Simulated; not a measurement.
**MgHg2P2 (model structure): what the settings do to the optical spectrum**

How far do the settings move the optical read-outs of MgHg2P2 (model structure)? The cell was made here by substitution or stacking, whether or not such a phase is known. It was built so: All Ca replaced by Mg and Cd replaced by Hg in the P-3m1 structure of CaCd2P2.

Main program and level: unnamed code; DFT, PBE, plane-wave PAW, default files, scalar-relativistic, independent-particle optical response without local fields.

## 1. The starting structure

Symmetry: P-3m1, No. 164, trigonal system. The conventional cell has a = 3.942 Å, b = 3.942 Å, c = 6.480 Å, α = 90.00°, β = 90.00°, γ = 120.00°. Nearest to Hg lie 4 P at 2.41 to 2.57 Å. Nearest to P lie 4 Hg at 2.41 to 2.57 Å and 3 Mg at 2.76 Å. Mg has 6 P at 2.76 Å nearest. All Ca replaced by Mg and Cd replaced by Hg in the P-3m1 structure of CaCd2P2. Farther neighbours are not listed.

## 2. Relaxation

The structure was built or cut out here, so it is relaxed before any spectrum is computed.

This step: DFT, PBE, plane-wave PAW, default files, scalar-relativistic, relaxation.

input.yaml reads:

```yaml
crystal:
  lattice:
    - [3.94203142, 0.0, 0.0]
    - [-1.97101571, 3.41389935, 0.0]
    - [0.0, 0.0, 6.48034204]
  atoms:
    - { symbol: Hg, position: [0.66666667, 0.33333333, 0.3631] }
    - { symbol: Hg, position: [0.33333333, 0.66666667, 0.6369] }
    - { symbol: P, position: [0.66666667, 0.33333333, 0.7595] }
    - { symbol: P, position: [0.33333333, 0.66666667, 0.2405] }
    - { symbol: Mg, position: [0.0, 0.0, 0.0] }
kpoints:
  mp_grid: { grid: [7, 7, 4] }
scf:
  occupations: { method: fermi_dirac, width: 0.05 }
hamiltonian:
  xc: pbe
  pseudopotentials: { kind: paw }
output:
  forces: true
  stress: true
relax:
  f_tol: 0.02
  max_steps: 50
  cell: {}
```

Started as:

```console
$ dft run input.yaml --threads 4 --pin off --max-ram 8192MiB --backend cpu --events-out ev --progress --plain --runs-dir out
```

Numbers of over 12 decimals in the logs are rounded to 6 here.

The log of the run:

```text
Engine: dft, x86_64-unknown-linux-gnu
Pseudopotentials: kind: paw
Pseudopotential: Hg, paw, valence charge 20, recommended cutoff 420 eV (normal), Hg.paw
Pseudopotential: P, paw, valence charge 5, recommended cutoff 420 eV (normal), P.paw
Pseudopotential: Mg, paw, valence charge 10, recommended cutoff 420 eV (normal), Mg.paw
Functional definition: PBE
  parameter kappa = 0.804
[...]
cell:  # Å, volume = 107.3360 Å³
    - [4.208047, 0.0, 0.0]
    - [-2.104024, 3.644276, 0]
    - [0.0, 0, 6.999283]
  atoms:
    - { symbol: Hg, position: [0.666667, 0.333333, 0.357148] }
    - { symbol: Hg, position: [0.333333, 0.666667, 0.642852] }
    - { symbol: P, position: [0.666667, 0.333333, 0.791324] }
    - { symbol: P, position: [0.333333, 0.666667, 0.208676] }
    - { symbol: Mg, position: [0, 0, 0] }
[key lines of the parts left out:]
SCF converged after 6 iterations
Free energy (F): -31061.835330 eV
Fermi energy:    10.222365 eV
P = ⅓ Tr σ = 0.0016 GPa (0.016 kbar)
```

The job ended after 8.5 s (4 threads of Intel Xeon Platinum 8488C (Sapphire Rapids), shared host; peak memory 0.54 GiB).

Relaxation path:

```csv
step,energy less that of the first step (eV),largest force component (eV/Å),pressure (GPa),volume (Å³)
1,0.0000,3.0712,27.89,87.21
2,-1.6870,0.7273,6.61,99.83
3,-1.8618,0.3550,1.70,105.49
4,-1.8929,0.0610,0.22,106.91
5,-1.8938,0.0016,0.00,107.11
6*,-1.9026,0.0009,0.12,107.11
7,-1.9026,0.0025,0.00,107.34
8*,-1.9027,0.0025,0.00,107.34
```

Relaxation steps marked * repeat the geometry before them on a plane-wave basis chosen anew for their cell, so energy and pressure can jump there.

Forces are held to the 12 operations that the run works with; a distortion that breaks them can't arise in this run.

| conventional cell, symmetrised | before | after | change |
| --- | --- | --- | --- |
| a (Å) | 3.942 | 4.208 | +6.7 % |
| b (Å) | 3.942 | 4.208 | +6.7 % |
| c (Å) | 6.480 | 6.999 | +8.0 % |
| volume (Å³/atom) | 17.44 | 21.47 | +23.1 % |

The atoms that moved most (Å, as changes of fractional coordinates times the final cell):

| atom | dx | dy | dz | length |
| --- | --- | --- | --- | --- |
| P3 | 0.000 | 0.000 | 0.223 | 0.223 |
| P4 | 0.000 | 0.000 | -0.223 | 0.223 |
| Hg2 | 0.000 | 0.000 | 0.042 | 0.042 |
| Hg1 | 0.000 | 0.000 | -0.042 | 0.042 |

The relaxation ends with a largest force component of 0.0025 eV/Å and a pressure of 0.00 GPa.

## 3. Spectrum

With the density converged, the vertical transitions are summed over the zone.

This step: DFT, PBE, plane-wave PAW, default files, scalar-relativistic, independent-particle optical response without local fields.

input.yaml reads:

```yaml
crystal:
  lattice:
    - [4.2080471838, 0.0, 0.0]
    - [-2.1040235919, 3.6442757615, 0.0]
    - [0.0, 0.0, 6.9992828524]
  atoms:
    - { symbol: Hg, position: [0.6666666667, 0.3333333333, 0.3571483712] }
    - { symbol: Hg, position: [0.3333333333, 0.6666666667, 0.6428516288] }
    - { symbol: P, position: [0.6666666667, 0.3333333333, 0.7913235482] }
    - { symbol: P, position: [0.3333333333, 0.6666666667, 0.2086764518] }
    - { symbol: Mg, position: [0.0, 0.0, 0.0] }
kpoints:
  mp_grid: { grid: [6, 6, 3] }
scf:
  occupations: { method: fermi_dirac, width: 0.05 }
hamiltonian:
  xc: pbe
  pseudopotentials: { kind: paw }
output:
  optics:
    e_range: [0, 22]
    de: 0.05
    sigma: 0.2
    drude_damping: 0.1
    nscf_kmesh: { grid: [9, 9, 5] }
    bands: { spectra_wanted_up_to: 22 }
```

The log of the run:

```text
[...]
Crystal: 5 atoms, lattice volume = 107.336 Å³
Basis set: ecut = 420 eV, 2069 PW (Γ)
Bands: 36, of which v1, the nominal top of the filled ones, is band 30 counted from 1 (29 counted from 0)
[...]
k-points: 17 of 108
[...]
SCF 1 converged in 9 iterations: F = -31061.810799 eV  dr2 = 2.23e-12
[...]
SCF converged after 9 iterations
Free energy (F): -31061.810799 eV
[...]
Fermi energy:    10.162996 eV
[...]
(head of the table of spectra)
# intraband_term = drude
# n_periodic_directions = 3
# eps1_interband_at_0(xx yy zz xy xz yz) = 60.270093 60.270093 34.515106 -0.000000 -0.000000 -0.000000
# eps1_interband_at_0_completed(xx yy zz) = 60.329312 60.329312 34.574632
# k_sum = mesh_cells
# eps2_relative_error = 0.0003
# drude_weight_relative_error = 0.0013
# eps1_interband_at_0_relative_error = 0.0070
# f_sum_interband_n_eff(xx yy zz) = 38.151860 38.151860 38.123751
# f_sum_interband_n_eff_momentum_only(xx yy zz) = 27.265838 27.265838 27.291770
# fermi_ev = 10.187184
# fermi_mp_grid = 9 9 5
# fermi_mp_shift = 0 0 0
# occupation_method = fermi_dirac
# smearing_width_ev = 5e-2
# drude_damping_ev = 1e-1
# drude_plasma_energy_squared_ev2(xx yy zz xy xz yz) = 4.760098 4.760098 4.358089 0.000000 0.000000 0.000000
# drude_plasma_energy_ev(xx yy zz) = 2.181765 2.181765 2.087604
# f_sum_intraband_n_eff(xx yy zz) = 0.370550 0.370550 0.339255
# f_sum_n_eff(xx yy zz) = 38.522410 38.522410 38.463007 of n_electrons = 60.000000
```

Elapsed: 3.9 min, on 4 threads; peak memory 1.9 GiB.

Numbers from this step:

```
main peak of the optical conductivity above 1 eV, first axis : 4.111 eV
centre of weight of the strongest loss peak in the window    : 14.98 eV
Drude plasma energy, first axis                              : 2.182 eV
bands summed                                                 : 98
spectra valid up to                                          : 33.70 eV
program's estimate of the k-sum error in Im epsilon          : 0.03 %
electrons in the f-sum                                       : 38.52
```

The Im ε has structure finer than the step of the table below, so its rows give means over 1 eV, whole bins alone (the curve runs from 0.3 to 22 eV). Peaks (eV: height): E ∥ x or y 2.1: 24.5; E ∥ z 1.9: 37.8.

Table of Im ε by photon energy; means over each step:

```csv
photon energy (eV),E ∥ x or y,E ∥ z
1,12.9,17.5
2,21.6,27.8
3,15.9,12.9
4,13.9,11.2
5,8.42,9.56
6,5.39,4.25
7,3.11,2.88
8,2.62,2.70
9,2.09,1.76
10,1.15,1.17
11,1.03,1.04
12,0.855,0.940
13,0.761,0.920
14,0.795,0.812
15,0.636,0.666
16,0.539,0.601
17,0.532,0.542
18,0.596,0.655
19,0.562,0.633
20,0.473,0.509
21,0.448,0.478
```

## 4. Sum at the mesh points, 9×9×5

How good is the plain sum over mesh points?

Changes to input.yaml since step 3:

```diff
@@ -25,2 +25,3 @@
     nscf_kmesh: { grid: [9, 9, 5] }
+    kdotp_interpolation: "off"
     bands: { spectra_wanted_up_to: 22 }
```

The log of the run:

```text
[...]
Crystal: 5 atoms, lattice volume = 107.336 Å³
Basis set: ecut = 420 eV, 2069 PW (Γ)
Bands: 36, of which v1, the nominal top of the filled ones, is band 30 counted from 1 (29 counted from 0)
[...]
k-points: 17 of 108
[...]
SCF 1 converged in 9 iterations: F = -31061.810799 eV  dr2 = 2.23e-12
[...]
SCF converged after 9 iterations
Free energy (F): -31061.810799 eV
[...]
Fermi energy:    10.162996 eV
[...]
(head of the table of spectra)
# intraband_term = drude
# n_periodic_directions = 3
[...]
# eps1_interband_at_0_completed(xx yy zz) = 167.559665 167.559665 28.547976
# k_sum = mesh_points (output.optics.kdotp_interpolation: off)
# f_sum_interband_n_eff(xx yy zz) = 38.493768 38.493768 38.158345
# f_sum_interband_n_eff_momentum_only(xx yy zz) = 27.601138 27.601138 27.336163
# fermi_ev = 10.190085
# fermi_mp_grid = 9 9 5
# fermi_mp_shift = 0 0 0
# occupation_method = fermi_dirac
# smearing_width_ev = 5e-2
# intraband_participation_number = 31.584470 of 405 mesh points
# drude_damping_ev = 1e-1
[...]
# drude_plasma_energy_ev(xx yy zz) = 1.373119 1.373119 1.789616
# intraband_mesh_error_estimate(xx yy zz lowest highest) = -0.682919 -0.682919 -0.489928 -0.682919 -0.489928
# f_sum_intraband_n_eff(xx yy zz) = 0.146773 0.146773 0.249316
# f_sum_n_eff(xx yy zz) = 38.641431 38.641431 38.407661 of n_electrons = 60.000000
# n_bands = 98
```

It took 11 s on 4 threads; peak memory 0.89 GiB; 40 s of CPU time.

Numbers from this step:

| Property | Result |
| --- | --- |
| centre of weight of the strongest loss peak in the window | 15.04 eV |
| Drude plasma energy, first axis | 1.373 eV |
| spectra valid up to | 33.77 eV |
| electrons in the f-sum | 38.64 |

The sum runs over mesh points 0.19 Å⁻¹ apart with no interpolation, so peaks are partly noise of the mesh, and the Drude plasma energy, a sum over the Fermi surface, isn't converged.

The runs together, line E ∥ x or y. Table of Im ε, E ∥ x or y by photon energy; read off at these points:

```
photon energy (eV)  base run  sum at the mesh points, 9×9×5
              0.50      14.6                           35.6
              1.00      12.3                           7.08
              1.50      15.2                           15.9
              2.00      24.1                           27.0
              2.10      24.5                           24.7
              2.50      22.2                           21.5
              3.00      13.8                           13.4
              3.50      14.8                           15.3
              4.00      14.4                           13.4
              4.50      10.6                           11.8
              5.00      8.19                           8.87
              5.50      7.16                           6.96
              6.00      5.45                           5.85
              6.50      3.90                           3.22
              7.00      3.00                           3.12
              7.50      2.77                           3.17
              8.00      2.67                           2.62
              8.50      2.38                           2.27
              9.00      2.18                           2.38
              9.50      1.48                           1.63
             10.00      1.08                           1.03
             10.50      1.07                          0.963
             11.00      1.01                           1.03
             11.50     0.990                           1.02
             12.00     0.842                          0.800
             12.50     0.761                          0.774
             13.00     0.752                          0.740
             13.50     0.811                          0.796
             14.00     0.806                          0.805
             14.50     0.718                          0.721
             15.00     0.642                          0.644
             15.50     0.558                          0.560
             16.00     0.533                          0.511
             16.50     0.531                          0.509
             17.00     0.529                          0.561
             17.50     0.552                          0.534
             18.00     0.621                          0.606
             18.50     0.593                          0.586
             19.00     0.582                          0.595
             19.50     0.482                          0.447
             20.00     0.475                          0.491
             20.50     0.472                          0.468
             21.00     0.451                          0.433
             21.50     0.417                          0.437
             22.00     0.400                          0.402
```

The Drude plasma energy along the first axis goes from 2.18 to 1.37 eV and the centre of weight of the strongest loss peak stays at 15.0 eV, in 4.7 % of the base run's time.

## 5. Norm-conserving files

Norm-conserving potentials need a higher cutoff and treat the core region otherwise than PAW, so they check the potentials.

This step: DFT, PBE, plane waves, norm-conserving files, scalar-relativistic, independent-particle optical response without local fields.

Changes to input.yaml since step 4:

```diff
@@ -17,3 +17,3 @@
   xc: pbe
-  pseudopotentials: { kind: paw }
+  pseudopotentials: { kind: nc }
 output:
@@ -25,3 +25,2 @@
     nscf_kmesh: { grid: [9, 9, 5] }
-    kdotp_interpolation: "off"
     bands: { spectra_wanted_up_to: 22 }
```

The log of the run:

```text
[...]
Crystal: 5 atoms, lattice volume = 107.336 Å³
Basis set: ecut = 1142.878222 eV, 9465 PW (Γ)
Bands: 36, of which v1, the nominal top of the filled ones, is band 30 counted from 1 (29 counted from 0)
[...]
k-points: 17 of 108
[...]
SCF 1 converged in 7 iterations: F = -11054.396559 eV  dr2 = 1.53e-8
[...]
SCF converged after 7 iterations
Free energy (F): -11054.396559 eV
[...]
Fermi energy:    10.157466 eV
[...]
(head of the table of spectra)
# intraband_term = drude
# n_periodic_directions = 3
[...]
# eps1_interband_at_0_completed(xx yy zz) = 60.736295 60.736295 34.735366
# k_sum = mesh_cells
# eps2_relative_error = 0.0003
# drude_weight_relative_error = 0.0013
# eps1_interband_at_0_relative_error = 0.0075
# f_sum_interband_n_eff(xx yy zz) = 39.018099 39.018099 38.946306
# f_sum_interband_n_eff_momentum_only(xx yy zz) = 39.829128 39.829128 39.798460
# fermi_ev = 10.181302
# fermi_mp_grid = 9 9 5
# fermi_mp_shift = 0 0 0
# occupation_method = fermi_dirac
# smearing_width_ev = 5e-2
# drude_damping_ev = 1e-1
[...]
# drude_plasma_energy_ev(xx yy zz) = 2.197382 2.197382 2.097951
# f_sum_intraband_n_eff(xx yy zz) = 0.375874 0.375874 0.342627
# f_sum_n_eff(xx yy zz) = 39.393973 39.393973 39.288933 of n_electrons = 60.000000
```

It took 4.2 min on 4 threads; peak memory 2.8 GiB; 15 min of CPU time.

This step gave:

```
main peak of the optical conductivity above 1 eV, first axis : 4.113 eV
centre of weight of the strongest loss peak in the window    : 14.96 eV
Drude plasma energy, first axis                              : 2.197 eV
bands summed                                                 : 100
spectra valid up to                                          : 33.88 eV
electrons in the f-sum                                       : 39.39
```

(Part 1 of 2 ends here.)

[Logs are printed without paths, hosts, clocks, repeated set-up lines and the standing remarks that a program may print on its own settings, such as how far it seeks lower states.]

[Hosts, paths, dates, database ids (printed as entryN), source tags and the programs' standing remarks are cut or masked in the printed files.]
